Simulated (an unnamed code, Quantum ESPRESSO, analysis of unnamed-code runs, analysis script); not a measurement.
Some values are withheld and marked by numbers in brackets.

**AlN (P6_3mc):Al_N, transition levels from a 72-atom cell (Quantum ESPRESSO)**

The cell holds 72 atoms: 37 Al and 35 N. Cell: a = 9.345 Å, b = 9.345 Å, c = 9.978 Å, α = 90.0°, β = 90.0°, γ = 120.0°. It derives from AlN (space group P6_3mc). Nearest the centre at fractional (0.556, 0.444, 0.440): Al35 at 0.71 Å, Al26 at 1.99 Å, Al58 at 1.99 Å, Al34 at 2.31 Å, Al33 at 2.84 Å, N36 at 2.89 Å, N27 at 3.08 Å, N64 at 3.09 Å. The cell carries charge +1.

* method: Quantum ESPRESSO plane-wave DFT, PBEsol, GBRV 1.5 PBEsol potentials; relaxation of all atoms of a defect supercell at fixed charge in a uniform background (and 2 further levels or steps)
* program: Quantum ESPRESSO 7.5 and analysis script
* settings of one run: k points one point (1/4, 1/4, 1/4), cutoff 544.228 eV, 147 bands, potential files Al: al_pbesol_v1.uspp.F.UPF, N: n_pbesol_v1.2.uspp.F.UPF, valence Al: 3.0, N: 5.0 e, potential kinds Al: us, N: us, pp set GBRV 1.5 PBEsol, ecut scale 0.9, cell from relaxed with Quantum ESPRESSO at this level in an earlier run
* cost: 5 runs, 19 min in all on 4 MPI ranks of Arm Neoverse V1, shared host (the runs of this entry)
* notes: The cell carries charge +1 in a uniform background. The program’s warnings: negative rho and the system is metallic, specify occupations. Keep in mind: one k-point off the zone centre stands for the whole zone; the host was not tested for a distortion of lower energy; PBEsol makes the gap too small and tends to spread out bound carriers.
* gap of the host: [1]
* level (plus 2/plus 1): 2.32 eV above the valence top
* level (plus 1/0): 2.73 eV above the valence top
* level (0/minus 1): 3.15 eV above the valence top
* level (minus 1/minus 2): 3.66 eV above the valence top
* formation energy at charge plus 2, Fermi level at the valence top, the exchanged atoms from their elements: 6.55 eV
* formation energy at charge plus 1, Fermi level at the valence top, the exchanged atoms from their elements: 8.88 eV
* formation energy at charge 0, Fermi level at the valence top, the exchanged atoms from their elements: 11.61 eV
* formation energy at charge minus 1, Fermi level at the valence top, the exchanged atoms from their elements: 14.76 eV
* formation energy at charge minus 2, Fermi level at the valence top, the exchanged atoms from their elements: 18.42 eV

**Question.** What are the withheld values?

[1] gap of the host (AlN): 4.08 eV. With Quantum ESPRESSO, Al_N has (+2/+1) at 2.32, (+1/0) at 2.73, (0/−1) at 3.15 and (−1/−2) at 3.66 eV above the valence top, in a gap of 4.08 eV (charges −2 to +2 were run).

[Hosts, paths, dates, database ids (printed as entryN), source tags and the programs' standing remarks are cut or masked in the printed files.]
